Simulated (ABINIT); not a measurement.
# A GW run on Al2O3 (R-3) in ABINIT, with inputs changed

Aim: change inputs of a GW run on Al2O3 (R-3) and see what moves.

Program: ABINIT 10.8.3. Level of theory: LDA and many-body steps on it, plane waves. Results are calculated unless marked as measured.

## (1) The structure

Symmetry: R-3, No. 148, trigonal system. The conventional cell has a = 4.798 Å, b = 4.798 Å, c = 13.388 Å, α = 90.00°, β = 90.00°, γ = 120.00°. Nearest to Al lie 6 O at 1.91 Å. Nearest to Al lie 6 O at 1.92 Å. Nearest to Al lie 6 O at 1.83 to 2.00 Å. O has 4 Al at 1.83 to 2.00 Å nearest. Farther neighbours and most contacts between anions are not listed.

The cell and positions are those that the Materials Project relaxed with its own functionals (PBE, PBE+U or r2SCAN), kept fixed. This is not the form that Al2O3 usually takes at ambient conditions.

## (2) Screening, 2×2×2 mesh, 91 bands, screening to 122.5 eV

This step: ABINIT 10.8.3; RPA screening on LDA, plane waves, norm-conserving pseudopotentials.

The RPA dielectric matrix is built and inverted for each q.

run.abi

```
acell 3*1.0 Angstrom
rprim 
  2.398800013908 1.384947833785 4.462708699993
  -2.398800013908 1.384947833785 4.462708699993
  0.000000000000 -2.769895667501 4.462708700014
ntypat 2
znucl 13 8
natom 10
typat 1 1 1 1 2 2 2 2 2 2
xred 
  0.000000000000 0.000000000000 0.000000000000
  0.500000000000 0.500000000000 0.500000000000
  0.693198150000 0.693198150000 0.693198150000
  0.306801850000 0.306801850000 0.306801850000
  0.396037710000 0.107972520000 0.720361470000
  0.892027480000 0.279638530000 0.603962290000
  0.279638530000 0.603962290000 0.892027480000
  0.720361470000 0.396037710000 0.107972520000
  0.107972520000 0.720361470000 0.396037710000
  0.603962290000 0.892027480000 0.279638530000
pp_dirpath "pseudos"
pseudos "Al.upf, O.upf"
ecut 36
ngkpt 2 2 2
nshiftk 1
shiftk 0 0 0
kptopt 1
chksymbreak 0
istwfk *1
occopt 1
irdwfk 1
optdriver 3
nband 91
ecuteps 4.5
inclvkb 2
awtr 1
symchi 1
indata_prefix "in"
outdata_prefix "out"
tmpdata_prefix "tmp"
```

The run is started by

```bash
> OMP_NUM_THREADS=1 mpirun -n 4 abinit run.abi > log
```

The log of the run:

```text
.Version 10.8.3 of ABINIT. v10.8.2 released Aug 2026.

 Symmetries : space group R-3 (#148); Bravais hR (rhombohedral)
[... echo of the input left out ...]
== DATASET  1 ==================================================================
-   mpi_nproc: 4, omp_nthreads: 1 (-1 if OMP is not activated)

--- !DatasetInfo
iteration_state: {dtset: 1, }
dimensions: {natom: 10, nkpt: 4, mband: 91, nsppol: 1, nspinor: 1, nspden: 1, mpw: 6226, }
cutoff_energies: {ecut:  36.0, pawecutdg:  -1.0, }
electrons: {nelect:   4.80000000E+01, charge:   0.00000000E+00, occopt:   1.00000000E+00, tsmear:   1.00000000E-02, }

 SCREENING: Calculation of the susceptibility and dielectric matrices

 Based on a program developped by R.W. Godby, V. Olevano, G. Onida, and L. Reining.
 Incorporated in ABINIT by V. Olevano, G.-M. Rignanese, and M. Torrent.
.Using double precision arithmetic ; gwpc =  8

[... cell and pseudopotentials left out ...]
--------------------------------------------------------------------------------

 ==== K-mesh for the wavefunctions ====
 Number of points in the irreducible wedge :     4
[... list of points left out ...]
 Together with  6 symmetry operations and time-reversal symmetry
 yields     8 points in the full Brillouin Zone.

 ==== Q-mesh for the screening function ====
 Number of points in the irreducible wedge :     4
[... list of points left out ...]
 Together with  6 symmetry operations and time-reversal symmetry
 yields     8 points in the full Brillouin Zone.

 setmesh: FFT mesh size selected  =    40x   40x   40
          total number of points  =        64000

 vcoul_init : cutoff-mode = AUXILIARY_FUNCTION
 q-points for optical limit:   1
     1)      0.000010    0.000020    0.000030

- screening: taking advantage of time-reversal symmetry
- Maximum band index for partially occupied states nbvw = 24
- Remaining bands to be divided among processors   nbcw = 67
- Number of bands treated by each node ~16

 Number of electrons calculated from density =   48.0000; Expected =   48.0000
 average of density, n =  0.079959
 r_s =    1.4400
 omega_plasma =   27.2765 [eV]

 calculating chi0 at frequencies [eV] :
  1    0.000000E+00    0.000000E+00
  2    0.000000E+00    2.727654E+01

--------------------------------------------------------------------------------
  q-point number  1        q = ( 0.000000, 0.000000, 0.000000) [r.l.u.]
--------------------------------------------------------------------------------
[... chi0 elements left out ...]
 For q-point:  0.000010 0.000020 0.000030
  dielectric constant =   3.0260
  dielectric constant without local fields =   3.2646

  Average fulfillment of the sum rule on Im[epsilon] for q-point    1 :     43.42  [%]
[... wings left out ...]
  q-point number  2        q = ( 0.500000, 0.000000, 0.000000) [r.l.u.]
--------------------------------------------------------------------------------
[... chi0 elements left out ...]
  Average fulfillment of the sum rule on Im[epsilon] for q-point    2 :     51.18  [%]

 [... 2 further q-points ...]
```

The job ended after 42 s (4 MPI ranks of Arm Neoverse N1, shared host; peak memory 1.2 GiB; 2.8 min of CPU time).

This step gave:

```yaml
eps_infinity_with_local_fields_on_this_mesh_along_the_program_s_q_direction: 3.026
the_same_without_local_fields: 3.265
plasma_frequency: 27.28 eV
plane_waves_in_the_screening_matrix: 285
```

Local fields lower ε∞ by 7 %. On a Γ-centred mesh this coarse the value itself is usually too large, while a short band sum pulls it down.

## (3) Base

The self-energy is evaluated for the states that the input lists, and the levels follow from it, in one-shot runs by the linearised quasiparticle equation.

This step: G0W0 on LDA, plane waves, norm-conserving pseudopotentials.

run.abi: that of step 2 with these lines changed.

```diff
@@ -31,8 +31,15 @@
 irdwfk 1
-optdriver 3
+optdriver 4
 nband 91
+gwcalctyp 0
+ecutsigx 36
+symsigma 1
+nkptgw 1
+kptgw 
+  0.0000000000 0.0000000000 0.0000000000
+bdgw 
+  23 26
 ecuteps 4.5
-inclvkb 2
-awtr 1
-symchi 1
+irdscr 1
+ppmodel 1
 indata_prefix "in"
```

The log of the run:

```text
.Version 10.8.3 of ABINIT. v10.8.2 released Aug 2026.

 Symmetries : space group R-3 (#148); Bravais hR (rhombohedral)
[... echo of the input left out ...]
== DATASET  1 ==================================================================
-   mpi_nproc: 4, omp_nthreads: 1 (-1 if OMP is not activated)

--- !DatasetInfo
iteration_state: {dtset: 1, }
dimensions: {natom: 10, nkpt: 4, mband: 91, nsppol: 1, nspinor: 1, nspden: 1, mpw: 6226, }
cutoff_energies: {ecut:  36.0, pawecutdg:  -1.0, }
electrons: {nelect:   4.80000000E+01, charge:   0.00000000E+00, occopt:   1.00000000E+00, tsmear:   1.00000000E-02, }

 SIGMA: Calculation of the GW corrections

 Based on a program developped by R.W. Godby, V. Olevano, G. Onida, and L. Reining.
 Incorporated in ABINIT by V. Olevano, G.-M. Rignanese, and M. Torrent.
.Using double precision arithmetic ; gwpc =  8

[... cell and pseudopotentials left out ...]
--------------------------------------------------------------------------------

 ==== K-mesh for the wavefunctions ====
 Number of points in the irreducible wedge :     4
[... list of points left out ...]
 Together with  6 symmetry operations and time-reversal symmetry
 yields     8 points in the full Brillouin Zone.

 ==== Q-mesh for screening function ====
 Number of points in the irreducible wedge :     4
[... list of points left out ...]
 Together with  6 symmetry operations and time-reversal symmetry
 yields     8 points in the full Brillouin Zone.

 vcoul_init : cutoff-mode = AUXILIARY_FUNCTION
 q-points for optical limit:   1
     1)      0.000010    0.000020    0.000030
 setmesh: FFT mesh size selected  =    54x   54x   54
          total number of points  =       157464

 Number of electrons calculated from density =   48.0000; Expected =   48.0000
 average of density, n =  0.079959
 r_s =    1.4400
 omega_plasma =   27.2765 [eV]

 === KS Band Gaps ===
  >>>> For spin  1
   Minimum direct gap =   6.0449 [eV], located at k-point      :   0.0000  0.0000  0.0000
   Fundamental gap    =   6.0449 [eV], Top of valence bands at :   0.0000  0.0000  0.0000
                                       Bottom of conduction at :   0.0000  0.0000  0.0000
 SIGMA fundamental parameters:
 PLASMON POLE MODEL  1
 number of plane-waves for SigmaX                 6209
 number of plane-waves for SigmaC and W            285
 number of plane-waves for wavefunctions          6209
 number of bands                                    91
 number of independent spin polarizations            1
 number of spinorial components                      1
 number of k-points in IBZ                           4
 number of q-points in IBZ                           4
 number of symmetry operations                       6
 number of k-points in BZ                            8
 number of q-points in BZ                            8
 number of frequencies for dSigma/dE                 9
 frequency step for dSigma/dE [eV]                0.25
 number of omega for Sigma on real axis              0
 max omega for Sigma on real axis  [eV]           0.00
 zcut for avoiding poles [eV]                     0.10

 EPSILON^-1 parameters (SCR file):
 dimension of the eps^-1 matrix on file            285
 dimension of the eps^-1 matrix used               285
 number of plane-waves for wavefunctions          6209
 number of bands                                    91
 number of q-points in IBZ                           4
 number of frequencies                               2
 number of real frequencies                          1
 number of imag frequencies                          1

 matrix elements of self-energy operator (all in [eV])

 Perturbative Calculation

--- !SelfEnergy_ee
iteration_state: {dtset: 1, }
kpoint     : [   0.000,    0.000,    0.000, ]
spin       : 1
KS_gap     :    6.045
QP_gap     :    8.475
Delta_QP_KS:    2.431
data: !SigmaeeData |
     Band     E0 <VxcDFT>   SigX SigC(E0)      Z dSigC/dE  Sig(E)    E-E0       E
       23   4.754 -20.034 -25.114   4.405   0.820  -0.219 -20.588  -0.554   4.200
       24   4.754 -20.034 -25.114   4.405   0.820  -0.219 -20.588  -0.554   4.200
       25  10.799 -13.603  -8.392  -3.027   0.859  -0.164 -11.727   1.876  12.676
       26  13.646 -11.983  -6.257  -3.318   0.864  -0.158  -9.904   2.079  15.725

== END DATASET(S) ==============================================================
================================================================================

 -outvars: echo values of variables after computation  --------
           etotal      0.0000000000E+00
            nband          91
             nkpt           4
          spgroup         148
 [... the other variables as echoed above ...]

 Calculation completed.
```

Elapsed: 6.5 s, on 4 MPI ranks; peak memory 0.78 GiB; 25 s of CPU time.

This step gave:

```yaml
g0w0_gap_on_the_points_computed: 8.476 eV
starting_gap_on_the_mesh: 6.045 eV
k_of_the_valence_top: 0, 0, 0
k_of_the_conduction_bottom: 0, 0, 0
z_at_the_valence_top: 0.82
z_at_the_conduction_bottom: 0.859
least_direct_g0w0_gap_on_the_computed_points: 8.476 eV
```

The gap on the mesh goes from 6.04 eV to 8.48 eV, a correction of +2.43 eV.

## (4) Coulomb singularity

run.abi: that of step 3 with these lines changed.

```diff
@@ -44,2 +44,3 @@
 ppmodel 1
+gw_icutcoul 7
 indata_prefix "in"
```

The log of the run:

```text
.Version 10.8.3 of ABINIT. v10.8.2 released Aug 2026.

 Symmetries : space group R-3 (#148); Bravais hR (rhombohedral)
[... echo of the input left out ...]
== DATASET  1 ==================================================================
-   mpi_nproc: 4, omp_nthreads: 1 (-1 if OMP is not activated)

--- !DatasetInfo
iteration_state: {dtset: 1, }
dimensions: {natom: 10, nkpt: 4, mband: 91, nsppol: 1, nspinor: 1, nspden: 1, mpw: 6226, }
cutoff_energies: {ecut:  36.0, pawecutdg:  -1.0, }
electrons: {nelect:   4.80000000E+01, charge:   0.00000000E+00, occopt:   1.00000000E+00, tsmear:   1.00000000E-02, }

 SIGMA: Calculation of the GW corrections

 Based on a program developped by R.W. Godby, V. Olevano, G. Onida, and L. Reining.
 Incorporated in ABINIT by V. Olevano, G.-M. Rignanese, and M. Torrent.
.Using double precision arithmetic ; gwpc =  8

[... cell and pseudopotentials left out ...]
--------------------------------------------------------------------------------

 ==== K-mesh for the wavefunctions ====
 Number of points in the irreducible wedge :     4
[... list of points left out ...]
 Together with  6 symmetry operations and time-reversal symmetry
 yields     8 points in the full Brillouin Zone.

 ==== Q-mesh for screening function ====
 Number of points in the irreducible wedge :     4
[... list of points left out ...]
 Together with  6 symmetry operations and time-reversal symmetry
 yields     8 points in the full Brillouin Zone.

 vcoul_init : cutoff-mode = AUX_GB
 q-points for optical limit:   1
     1)      0.000010    0.000020    0.000030
 setmesh: FFT mesh size selected  =    54x   54x   54
          total number of points  =       157464

 Number of electrons calculated from density =   48.0000; Expected =   48.0000
 average of density, n =  0.079959
[...]
number of k-points in IBZ                           4
 number of q-points in IBZ                           4
 number of symmetry operations                       6
 number of k-points in BZ                            8
 number of q-points in BZ                            8
 number of frequencies for dSigma/dE                 9
 frequency step for dSigma/dE [eV]                0.25
 number of omega for Sigma on real axis              0
 max omega for Sigma on real axis  [eV]           0.00
 zcut for avoiding poles [eV]                     0.10

 EPSILON^-1 parameters (SCR file):
 dimension of the eps^-1 matrix on file            285
 dimension of the eps^-1 matrix used               285
 number of plane-waves for wavefunctions          6209
 number of bands                                    91
 number of q-points in IBZ                           4
 number of frequencies                               2
 number of real frequencies                          1
 number of imag frequencies                          1

 matrix elements of self-energy operator (all in [eV])

 Perturbative Calculation

--- !SelfEnergy_ee
iteration_state: {dtset: 1, }
kpoint     : [   0.000,    0.000,    0.000, ]
spin       : 1
KS_gap     :    6.045
QP_gap     :    8.599
Delta_QP_KS:    2.554
data: !SigmaeeData |
     Band     E0 <VxcDFT>   SigX SigC(E0)      Z dSigC/dE  Sig(E)    E-E0       E
       23   4.754 -20.034 -25.653   4.585   0.816  -0.226 -20.877  -0.844   3.911
       24   4.754 -20.034 -25.653   4.585   0.816  -0.226 -20.877  -0.844   3.911
       25  10.799 -13.603  -8.392  -3.208   0.854  -0.171 -11.892   1.711  12.510
       26  13.646 -11.983  -6.257  -3.499   0.858  -0.165 -10.071   1.912  15.558

== END DATASET(S) ==============================================================
================================================================================

 -outvars: echo values of variables after computation  --------
           etotal      0.0000000000E+00
            nband          91
             nkpt           4
          spgroup         148
 [... the other variables as echoed above ...]

 Calculation completed.
```

Wall time 6.4 s (4 MPI ranks); peak memory 0.78 GiB.

Numbers from this step:

| Quantity | Value |
| --- | --- |
| G0W0 gap on the points computed | 8.599 eV |
| starting gap on the mesh | 6.045 eV |
| k of the valence top | 0, 0, 0 |
| k of the conduction bottom | 0, 0, 0 |
| Z at the valence top | 0.816 |
| Z at the conduction bottom | 0.854 |
| least direct G0W0 gap on the computed points | 8.599 eV |

Against G0W0 in ABINIT (2×2×2 mesh, 91 bands, screening to 122.5 eV, Godby-Needs plasmon pole), the gap moves by +0.123 eV.

## (5) Side by side

Times are wall times on 4 MPI ranks of Arm Neoverse N1, shared host, good to a factor of about two. A run's time includes the screening step that it read.

```
                run   mesh  bands  screening cutoff (eV)  DFT gap (eV)  gap on the mesh (eV)  direct (eV)  ε∞ used  time
               base  2×2×2     91                  122.5         6.045                 8.476        8.476     3.03  49 s
Coulomb singularity  2×2×2     91                  122.5         6.045                 8.599        8.599     3.03  49 s
```

## (6) What came out

- base: 8.476 eV
- Coulomb singularity: 8.599 eV
- known limits: not at the basis limit; coarse k mesh

Coulomb singularity: +0.123 eV against base (keys changed: gw_icutcoul). Bands and cutoff are finite, so the gap is not at the basis limit. The miss can reach some tenths of an eV and take either sign; the mesh is an error of its own. In the G0W0 runs levels were corrected at 1 k point alone, so a gap called «on the mesh» is the least over those, and an edge elsewhere would be missed. The 2×2×2 mesh is coarse for this cell, which bears on the long-range parts of exchange and screening.

[Paths, hosts, dates, memory and timing lines, banners, echoed tables and standing remarks are left out of the program output.]

[Logs are printed without paths, hosts, clocks, repeated set-up lines and the standing remarks that a program may print on its own settings, such as how far it seeks lower states.]

[Runs of the session that timed out or met a known fault of the program may be left out.]

[Hosts, paths, dates, database ids (printed as entryN), source tags and the programs' standing remarks are cut or masked in the printed files.]

[G0W0 gaps are taken among the corrected bands and points alone; a level outside them can change the order at an edge.]

[Where the unnamed code stands beside ABINIT at settings called matched, ABINIT's density can come from a denser mesh and the files from another edition; pairs whose starting gaps differed by over 0.03 eV were left out, so agreement reads better than it is.]
